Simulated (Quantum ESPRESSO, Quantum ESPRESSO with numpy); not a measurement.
# Strain and the band edges of KI, part 2 of 2

Wanted: volume and shear deformation potentials of KI, with elastic constants from the same runs. The cell was relaxed beforehand at this level; its volume lies 11.4 % under that of the starting entry.

Quantum ESPRESSO 7.5; DFT LDA, scalar-relativistic, plane waves, PseudoDojo norm-conserving pseudopotentials.

So far. Step 6 (Ground state of the strained cell: uniform, -1 %): The run ends at a pressure of 0.74 GPa. Step 8 (Ground state of the strained cell: along z, +1 %): The run ends at a pressure of -0.08 GPa.

## Step 9: Strained cell: along z, +1 %

Input file bands.in:

```
&control
  verbosity = 'high'
   calculation = 'bands'
   prefix = 'x'
   outdir = './tmp'
   pseudo_dir = './pseudo'
/
&system
  nbnd = 14
   ibrav = 0
   nat = 2
   ntyp = 2
   ecutwfc = 72.0
   occupations = 'fixed'
/
&electrons
  diago_full_acc = .true.
  diago_thr_init = 1.0d-9
   conv_thr = 1.0d-10
   mixing_beta = 0.7
   electron_maxstep = 100
/
ATOMIC_SPECIES
 K      39.0983  K.upf
 I     126.9045  I.upf
CELL_PARAMETERS angstrom
     4.120998031    0.000000000    0.000000000
     0.000000000    4.120998031    0.000000000
     0.000000000    0.000000000    4.162208011
ATOMIC_POSITIONS crystal
 K      0.000000000   0.000000000   0.000000000
 I      0.500000000   0.500000000   0.500000000
K_POINTS crystal
 7
   0.000000000  0.000000000  0.000000000 1
   0.000000000  0.500000000  0.500000000 1
   0.500000000  0.000000000  0.500000000 1
   0.500000000  0.500000000  0.000000000 1
   0.000000000  0.500000000  0.500000000 1
   0.500000000  0.000000000  0.500000000 1
   0.500000000  0.500000000  0.000000000 1
```

The run is started by

```
$ OMP_NUM_THREADS=1 mpirun -n 4 pw.x -nk 4 -in bands.in > bands.out
```

The program printed:

```text
[banner, memory and clock lines left out]
Program PWSCF v.7.5

     Atomic positions and unit cell read from directory:
     ./tmp/x.save/

     Message from routine setup:
     using ibrav=0 with symmetry is DISCOURAGED, use correct ibrav instead

     G-vector sticks info

     bravais-lattice index     =            0
     lattice parameter (alat)  =       7.7876  a.u.
     unit-cell volume          =     477.0075 (a.u.)^3
     number of atoms/cell      =            2
     number of atomic types    =            2
     number of electrons       =        16.00
[...]
k = 0.5000 0.0000 0.4950 (  4896 PWs)   bands (ev):

   -25.3409  -9.1457  -9.1344  -8.9723  -7.4951   1.5728   1.6107   3.6604
     7.1637   9.1750  10.2372  10.2558  12.9718  12.9996

          k = 0.5000 0.5000 0.0000 (  4916 PWs)   bands (ev):

   -25.3400  -9.1435  -9.1435  -8.9728  -7.4772   1.5938   1.5938   3.6008
     7.1841   9.0952  10.1546  10.1546  12.9483  12.9483

     [... levels at further points cut ...]
          k = 0.5000 0.5000 0.0000 (  4916 PWs)   bands (ev):

   -25.3400  -9.1435  -9.1435  -8.9728  -7.4772   1.5938   1.5938   3.6008
     7.1841   9.0952  10.1546  10.1546  12.9483  12.9483

     XML data file, pseudopotentials, collected wavefunctions
```

The job ended after 2.6 s (4 MPI ranks of Arm Neoverse V1, shared host; peak memory 0.23 GiB).

From the highest filled level of the list; bands 1 to 8 are filled. Levels at the listed points:

```csv
k1,k2,k3,band 6 (eV),band 7 (eV),band 8 (eV),band 9 (eV),band 10 (eV),band 11 (eV)
0,0,0,-0.5067,-0.4283,-0.4283,3.257,4.254,4.299
0,0.5,0.5,-2.088,-2.05,0,3.503,5.514,6.577
0.5,0,0.5,-2.088,-2.05,0,3.503,5.514,6.577
0.5,0.5,0,-2.067,-2.067,-0.0596,3.524,5.435,6.494
0,0.5,0.5,-2.088,-2.05,0,3.503,5.514,6.577
0.5,0,0.5,-2.088,-2.05,0,3.503,5.514,6.577
0.5,0.5,0,-2.067,-2.067,-0.0596,3.524,5.435,6.494
```

## Step 10: Ground state of the strained cell: along z, -1 %

The opposite sign, so that central differences cancel the even orders.

The cell differs from the one that the last finished run ended in (c 4.162 → 4.080 Å).

Input file scf.in:

```
&control
   calculation = 'scf'
   prefix = 'x'
   outdir = './tmp'
   pseudo_dir = './pseudo'
   tprnfor = .true.
   tstress = .true.
/
&system
   ibrav = 0
   nat = 2
   ntyp = 2
   ecutwfc = 72.0
   occupations = 'fixed'
   nbnd = 10
/
&electrons
   conv_thr = 1.0d-10
   mixing_beta = 0.7
   electron_maxstep = 100
/
ATOMIC_SPECIES
 K      39.0983  K.upf
 I     126.9045  I.upf
CELL_PARAMETERS angstrom
     4.120998031    0.000000000    0.000000000
     0.000000000    4.120998031    0.000000000
     0.000000000    0.000000000    4.079788051
ATOMIC_POSITIONS crystal
 K      0.000000000   0.000000000   0.000000000
 I      0.500000000   0.500000000   0.500000000
K_POINTS automatic
 4 4 4 0 0 0
```

The run is started by

```
$ OMP_NUM_THREADS=1 mpirun -n 4 pw.x -nk 4 -in scf.in > scf.out
```

The program printed:

```text
[banner, memory and clock lines left out]
Program PWSCF v.7.5

     Message from routine setup:
     using ibrav=0 with symmetry is DISCOURAGED, use correct ibrav instead

     G-vector sticks info

     bravais-lattice index     =            0
     lattice parameter (alat)  =       7.7876  a.u.
     unit-cell volume          =     467.5618 (a.u.)^3
     number of atoms/cell      =            2
     number of atomic types    =            2
     number of electrons       =        16.00
[...]
atom    2 type  2   force =     0.00000000    0.00000000    0.00000000

     Total force =     0.000000     Total SCF correction =     0.000000

     Computing stress (Cartesian axis) and pressure

          total   stress  (Ry/bohr**3)                   (kbar)     P=        3.08
   0.00001199   0.00000000   0.00000000            1.76        0.00        0.00
   0.00000000   0.00001199   0.00000000            0.00        1.76        0.00
   0.00000000   0.00000000   0.00003877            0.00        0.00        5.70

     XML data file, charge density, pseudopotentials, collected wavefunctions
[key lines of the parts left out:]
!    total energy              =     -86.08450219 Ry
convergence has been achieved in   7 iterations
```

The job ended after 4.9 s (4 MPI ranks; peak memory 0.23 GiB; 19 s of CPU time).

The run ends at a pressure of 0.31 GPa.

## Step 11: Strained cell: along z, -1 %

bands.in: that of step 9 with these lines changed.

```diff
@@ -28,3 +28,3 @@
      0.000000000    4.120998031    0.000000000
-     0.000000000    0.000000000    4.162208011
+     0.000000000    0.000000000    4.079788051
 ATOMIC_POSITIONS crystal
```

The run is started by

```
$ OMP_NUM_THREADS=1 mpirun -n 4 pw.x -nk 4 -in bands.in > bands.out
```

The program printed:

```text
[banner, memory and clock lines left out]
Program PWSCF v.7.5

     Atomic positions and unit cell read from directory:
     ./tmp/x.save/

     Message from routine setup:
     using ibrav=0 with symmetry is DISCOURAGED, use correct ibrav instead

     G-vector sticks info

     bravais-lattice index     =            0
     lattice parameter (alat)  =       7.7876  a.u.
     unit-cell volume          =     467.5618 (a.u.)^3
     number of atoms/cell      =            2
     number of atomic types    =            2
     number of electrons       =        16.00
[...]
k = 0.5000 0.0000 0.5051 (  4816 PWs)   bands (ev):

   -25.1360  -8.9565  -8.9443  -8.7680  -7.3239   1.7138   1.7543   3.8186
     7.3481   9.3219  10.3570  10.3757  13.2521  13.2742

          k = 0.5000 0.5000 0.0000 (  4828 PWs)   bands (ev):

   -25.1371  -8.9467  -8.9467  -8.7670  -7.3434   1.7322   1.7322   3.8811
     7.3287   9.4048  10.4613  10.4613  13.3026  13.3026

     [... levels at further points cut ...]
          k = 0.5000 0.5000 0.0000 (  4828 PWs)   bands (ev):

   -25.1371  -8.9467  -8.9467  -8.7670  -7.3434   1.7322   1.7322   3.8811
     7.3287   9.4048  10.4613  10.4613  13.3026  13.3026

     XML data file, pseudopotentials, collected wavefunctions
```

Wall time 2.4 s (4 MPI ranks); peak memory 0.23 GiB.

From the highest filled level of the list; bands 1 to 8 are filled. Levels at the listed points:

```csv
k1,k2,k3,band 6 (eV),band 7 (eV),band 8 (eV),band 9 (eV),band 10 (eV),band 11 (eV)
0,0,0,-0.516,-0.516,-0.4339,3.297,4.176,4.226
0,0.5,0.5,-2.167,-2.127,-0.0625,3.467,5.441,6.476
0.5,0,0.5,-2.167,-2.127,-0.0625,3.467,5.441,6.476
0.5,0.5,0,-2.149,-2.149,0,3.448,5.524,6.58
0,0.5,0.5,-2.167,-2.127,-0.0625,3.467,5.441,6.476
0.5,0,0.5,-2.167,-2.127,-0.0625,3.467,5.441,6.476
0.5,0.5,0,-2.149,-2.149,0,3.448,5.524,6.58
```

## Step 12: Ground state of the strained cell: shear along [111], +1 %

A shear along [111] gives the trigonal potential and C44.

The cell differs from the one that the last finished run ended in (c 4.080 → 4.121 Å, α 90.0 → 88.8°, β 90.0 → 88.8°, γ 90.0 → 88.8°).

scf.in: that of step 10 with these lines changed.

```diff
@@ -25,5 +25,5 @@
 CELL_PARAMETERS angstrom
-     4.120998031    0.000000000    0.000000000
-     0.000000000    4.120998031    0.000000000
-     0.000000000    0.000000000    4.079788051
+     4.120998031    0.041209980    0.041209980
+     0.041209980    4.120998031    0.041209980
+     0.041209980    0.041209980    4.120998031
 ATOMIC_POSITIONS crystal
```

The run is started by

```
$ OMP_NUM_THREADS=1 mpirun -n 4 pw.x -nk 4 -in scf.in > scf.out
```

The program printed:

```text
[banner, memory and clock lines left out]
Program PWSCF v.7.5

     Message from routine setup:
     using ibrav=0 with symmetry is DISCOURAGED, use correct ibrav instead

     G-vector sticks info

     bravais-lattice index     =            0
     lattice parameter (alat)  =       7.7883  a.u.
     unit-cell volume          =     472.1439 (a.u.)^3
     number of atoms/cell      =            2
     number of atomic types    =            2
     number of electrons       =        16.00
[...]
atom    2 type  2   force =     0.00000000   -0.00000000   -0.00000000

     Total force =     0.000000     Total SCF correction =     0.000000

     Computing stress (Cartesian axis) and pressure

          total   stress  (Ry/bohr**3)                   (kbar)     P=        1.34
   0.00000913  -0.00000635  -0.00000635            1.34       -0.93       -0.93
  -0.00000635   0.00000913  -0.00000635           -0.93        1.34       -0.93
  -0.00000635  -0.00000635   0.00000913           -0.93       -0.93        1.34

     XML data file, charge density, pseudopotentials, collected wavefunctions
[key lines of the parts left out:]
!    total energy              =     -86.08451470 Ry
convergence has been achieved in   8 iterations
```

It took 4.5 s on 4 MPI ranks; peak memory 0.23 GiB; 18 s of CPU time.

The run ends at a pressure of 0.13 GPa.

## Step 13: Strained cell: shear along [111], +1 %

bands.in: that of step 11 with these lines changed.

```diff
@@ -26,5 +26,5 @@
 CELL_PARAMETERS angstrom
-     4.120998031    0.000000000    0.000000000
-     0.000000000    4.120998031    0.000000000
-     0.000000000    0.000000000    4.079788051
+     4.120998031    0.041209980    0.041209980
+     0.041209980    4.120998031    0.041209980
+     0.041209980    0.041209980    4.120998031
 ATOMIC_POSITIONS crystal
```

The run is started by

```
$ OMP_NUM_THREADS=1 mpirun -n 4 pw.x -nk 4 -in bands.in > bands.out
```

The program printed:

```text
[banner, memory and clock lines left out]
Program PWSCF v.7.5

     Atomic positions and unit cell read from directory:
     ./tmp/x.save/

     Message from routine setup:
     using ibrav=0 with symmetry is DISCOURAGED, use correct ibrav instead

     G-vector sticks info

     bravais-lattice index     =            0
     lattice parameter (alat)  =       7.7883  a.u.
     unit-cell volume          =     472.1439 (a.u.)^3
     number of atoms/cell      =            2
     number of atomic types    =            2
     number of electrons       =        16.00
[...]
k = 0.4952-0.0099 0.4952 (  4862 PWs)   bands (ev):

   -25.2344  -9.0431  -9.0399  -8.8667  -7.4103   1.6376   1.6929   3.7377
     7.2595   9.2414  10.3153  10.3165  13.0501  13.2040

          k = 0.4952 0.4952-0.0099 (  4862 PWs)   bands (ev):

   -25.2344  -9.0431  -9.0399  -8.8667  -7.4103   1.6376   1.6929   3.7377
     7.2595   9.2414  10.3153  10.3165  13.0501  13.2040

     [... levels at further points cut ...]
          k = 0.4952 0.4952-0.0099 (  4862 PWs)   bands (ev):

   -25.2344  -9.0431  -9.0399  -8.8667  -7.4103   1.6376   1.6929   3.7377
     7.2595   9.2414  10.3153  10.3165  13.0501  13.2040

     XML data file, pseudopotentials, collected wavefunctions
```

Wall time 2.5 s (4 MPI ranks); peak memory 0.23 GiB.

From the highest filled level of the list; bands 1 to 8 are filled. Levels at the listed points:

```csv
k1,k2,k3,band 6 (eV),band 7 (eV),band 8 (eV),band 9 (eV),band 10 (eV),band 11 (eV)
0,0,0,-0.4557,-0.4557,-0.4018,3.314,4.274,4.274
0,0.5,0.5,-2.1,-2.045,0,3.522,5.504,6.578
0.5,0,0.5,-2.1,-2.045,0,3.522,5.504,6.578
0.5,0.5,0,-2.1,-2.045,0,3.522,5.504,6.578
0,0.5,0.5,-2.1,-2.045,0,3.522,5.504,6.578
0.5,0,0.5,-2.1,-2.045,0,3.522,5.504,6.578
0.5,0.5,0,-2.1,-2.045,0,3.522,5.504,6.578
```

## Step 14: Ground state of the strained cell: shear along [111], -1 %

The opposite sign, so that central differences cancel the even orders.

The cell differs from the one that the last finished run ended in (α 88.8 → 91.1°, β 88.8 → 91.1°, γ 88.8 → 91.1°).

scf.in: that of step 12 with these lines changed.

```diff
@@ -25,5 +25,5 @@
 CELL_PARAMETERS angstrom
-     4.120998031    0.041209980    0.041209980
-     0.041209980    4.120998031    0.041209980
-     0.041209980    0.041209980    4.120998031
+     4.120998031   -0.041209980   -0.041209980
+    -0.041209980    4.120998031   -0.041209980
+    -0.041209980   -0.041209980    4.120998031
 ATOMIC_POSITIONS crystal
```

The run is started by

```
$ OMP_NUM_THREADS=1 mpirun -n 4 pw.x -nk 4 -in scf.in > scf.out
```

The program printed:

```text
[banner, memory and clock lines left out]
Program PWSCF v.7.5

     Message from routine setup:
     using ibrav=0 with symmetry is DISCOURAGED, use correct ibrav instead

     G-vector sticks info

     bravais-lattice index     =            0
     lattice parameter (alat)  =       7.7883  a.u.
     unit-cell volume          =     472.1420 (a.u.)^3
     number of atoms/cell      =            2
     number of atomic types    =            2
     number of electrons       =        16.00
[...]
atom    2 type  2   force =     0.00000000    0.00000000    0.00000000

     Total force =     0.000000     Total SCF correction =     0.000000

     Computing stress (Cartesian axis) and pressure

          total   stress  (Ry/bohr**3)                   (kbar)     P=        1.37
   0.00000933   0.00000962   0.00000962            1.37        1.41        1.41
   0.00000962   0.00000933   0.00000962            1.41        1.37        1.41
   0.00000962   0.00000962   0.00000933            1.41        1.41        1.37

     XML data file, charge density, pseudopotentials, collected wavefunctions
[key lines of the parts left out:]
!    total energy              =     -86.08448231 Ry
convergence has been achieved in   7 iterations
```

Elapsed: 3.9 s, on 4 MPI ranks; peak memory 0.23 GiB.

The run ends at a pressure of 0.14 GPa.

## Step 15: Strained cell: shear along [111], -1 %

bands.in: that of step 13 with these lines changed.

```diff
@@ -26,5 +26,5 @@
 CELL_PARAMETERS angstrom
-     4.120998031    0.041209980    0.041209980
-     0.041209980    4.120998031    0.041209980
-     0.041209980    0.041209980    4.120998031
+     4.120998031   -0.041209980   -0.041209980
+    -0.041209980    4.120998031   -0.041209980
+    -0.041209980   -0.041209980    4.120998031
 ATOMIC_POSITIONS crystal
```

The run is started by

```
$ OMP_NUM_THREADS=1 mpirun -n 4 pw.x -nk 4 -in bands.in > bands.out
```

The program printed:

```text
[banner, memory and clock lines left out]
Program PWSCF v.7.5

     Atomic positions and unit cell read from directory:
     ./tmp/x.save/

     Message from routine setup:
     using ibrav=0 with symmetry is DISCOURAGED, use correct ibrav instead

     G-vector sticks info

     bravais-lattice index     =            0
     lattice parameter (alat)  =       7.7883  a.u.
     unit-cell volume          =     472.1420 (a.u.)^3
     number of atoms/cell      =            2
     number of atomic types    =            2
     number of electrons       =        16.00
[...]
k = 0.5052 0.0101 0.5052 (  4866 PWs)   bands (ev):

   -25.2343  -9.0425  -9.0404  -8.8666  -7.4103   1.6360   1.6948   3.7378
     7.2597   9.2409  10.3041  10.3285  13.0550  13.1979

          k = 0.5052 0.5052 0.0101 (  4866 PWs)   bands (ev):

   -25.2343  -9.0425  -9.0404  -8.8666  -7.4103   1.6360   1.6948   3.7378
     7.2597   9.2409  10.3041  10.3285  13.0550  13.1979

     [... levels at further points cut ...]
          k = 0.5052 0.5052 0.0101 (  4866 PWs)   bands (ev):

   -25.2343  -9.0425  -9.0404  -8.8666  -7.4103   1.6360   1.6948   3.7378
     7.2597   9.2409  10.3041  10.3285  13.0550  13.1979

     XML data file, pseudopotentials, collected wavefunctions
```

Elapsed: 2.4 s, on 4 MPI ranks; peak memory 0.23 GiB; 9.4 s of CPU time.

From the highest filled level of the list; bands 1 to 8 are filled. Levels at the listed points:

```csv
k1,k2,k3,band 6 (eV),band 7 (eV),band 8 (eV),band 9 (eV),band 10 (eV),band 11 (eV)
0,0,0,-0.4712,-0.4211,-0.4211,3.314,4.274,4.274
0,0.5,0.5,-2.102,-2.043,0,3.522,5.503,6.566
0.5,0,0.5,-2.102,-2.043,0,3.522,5.503,6.566
0.5,0.5,0,-2.102,-2.043,0,3.522,5.503,6.566
0,0.5,0.5,-2.102,-2.043,0,3.522,5.503,6.566
0.5,0,0.5,-2.102,-2.043,0,3.522,5.503,6.566
0.5,0.5,0,-2.102,-2.043,0,3.522,5.503,6.566
```

## Step 16: Deformation potentials

Levels of different cells share no zero. Differences between bands need none; single edges are taken against the potential at the nuclei and a deep semicore band.

This step: DFT LDA, scalar-relativistic, plane waves, PseudoDojo norm-conserving pseudopotentials (Quantum ESPRESSO with numpy post-processing).

This step gave:

```
bulk modulus                            : 19.5 GPa
conduction volume potential             : -2.875 eV, from the deepest semicore band
valence volume potential                : 0.246 eV, from the deepest semicore band
C11                                     : 44.9 GPa
C12                                     : 6.8 GPa
C44                                     : 5.8 GPa
effective acoustic potentials           : 2.88 eV, electrons, as the scattering model takes them: the volume part, with a shear part where a uniaxial potential or b and d were obtained; below cubic symmetry the r.m.s. over the strain directions that were run, each counted once
volume deformation potential of the gap : -3.121 eV, dE_gap/dlnV
pressure coefficient of the gap         : 159.6 meV/GPa
```

Central differences at +-0.01; hydro per unit volume strain; trig: xy = yz = xz; mean over a degenerate set; potential at the nuclei: smooth potential under a Gaussian of 0.2 Å, mean over atoms; neither reference gives absolute potentials. Deformation, by row:

```csv
strain,band,point,kx (Å⁻¹),ky (Å⁻¹),kz (Å⁻¹),"dE/d(strain), from the electrostatic potential at the nuclei (eV)",the same from the deepest semicore band (eV),lowest branch less the mean (eV),highest branch less the mean (eV)
hydro,conduction,Γ,0,0,0,-3.575,-2.875,-,-
hydro,conduction,M,0,-0.762,-0.762,0.934,1.633,-,-
hydro,valence,M,0,-0.762,-0.762,-0.454,0.246,-,-
zz,conduction,Γ,0,0,0,-3.561,-2.86,-,-
zz,conduction,M,0,-0.762,-0.762,0.268,0.969,-,-
zz,conduction,M,-0.762,-0.762,0,2.261,2.962,-,-
zz,valence,M,0,-0.762,-0.762,1.58,2.281,-,-
zz,valence,M,-0.762,-0.762,0,-4.527,-3.826,-,-
trig,conduction,Γ,0,0,0,0.019,0.019,-,-
trig,conduction,M,0,-0.762,-0.762,-0.006,-0.006,-,-
trig,valence,M,0,-0.762,-0.762,-0.001,-0.002,-,-
```

One per cent more volume, by uniform scaling, moves the gap of 3.32 eV by -31 meV.

## Step 17: Summary of results

```json
{
 "bulk modulus": "19.5 GPa",
 "conduction volume potential": "-2.875 eV, from the deepest semicore band",
 "valence volume potential": "0.246 eV, from the deepest semicore band",
 "C11": "44.9 GPa",
 "C12": "6.8 GPa",
 "C44": "5.8 GPa",
 "effective acoustic potentials": "2.88 eV, electrons, as the scattering model takes them: the volume part, with a shear part where a uniaxial potential or b and d were obtained; below cubic symmetry the r.m.s. over the strain directions that were run, each counted once",
 "volume deformation potential of the gap": "-3.121 eV, dE_gap/dlnV",
 "pressure coefficient of the gap": "159.6 meV/GPa"
}
```

In words: The gap changes by -3.12 eV per unit of uniform volume strain, and by 160 meV per GPa of hydrostatic pressure. Uniform shrinking of the cell opens the gap. Differences between bands need no reference. Shifts of a single edge depend on the reference, and neither one used here is absolute. The order of the valleys is fragile: by their volume potentials in LDA the M valley drops below the Γ valley at a volume change of about -4.6 %. Spin–orbit coupling is left out, which can shift and split bands of the heavier elements.

[Launcher and loader lines and one remark on files are left out of these logs.]

[Logs are printed without paths, hosts, clocks, repeated set-up lines and the standing remarks that a program may print on its own settings, such as how far it seeks lower states.]

[Hosts, paths, dates, database ids (printed as entryN), source tags and the programs' standing remarks are cut or masked in the printed files.]
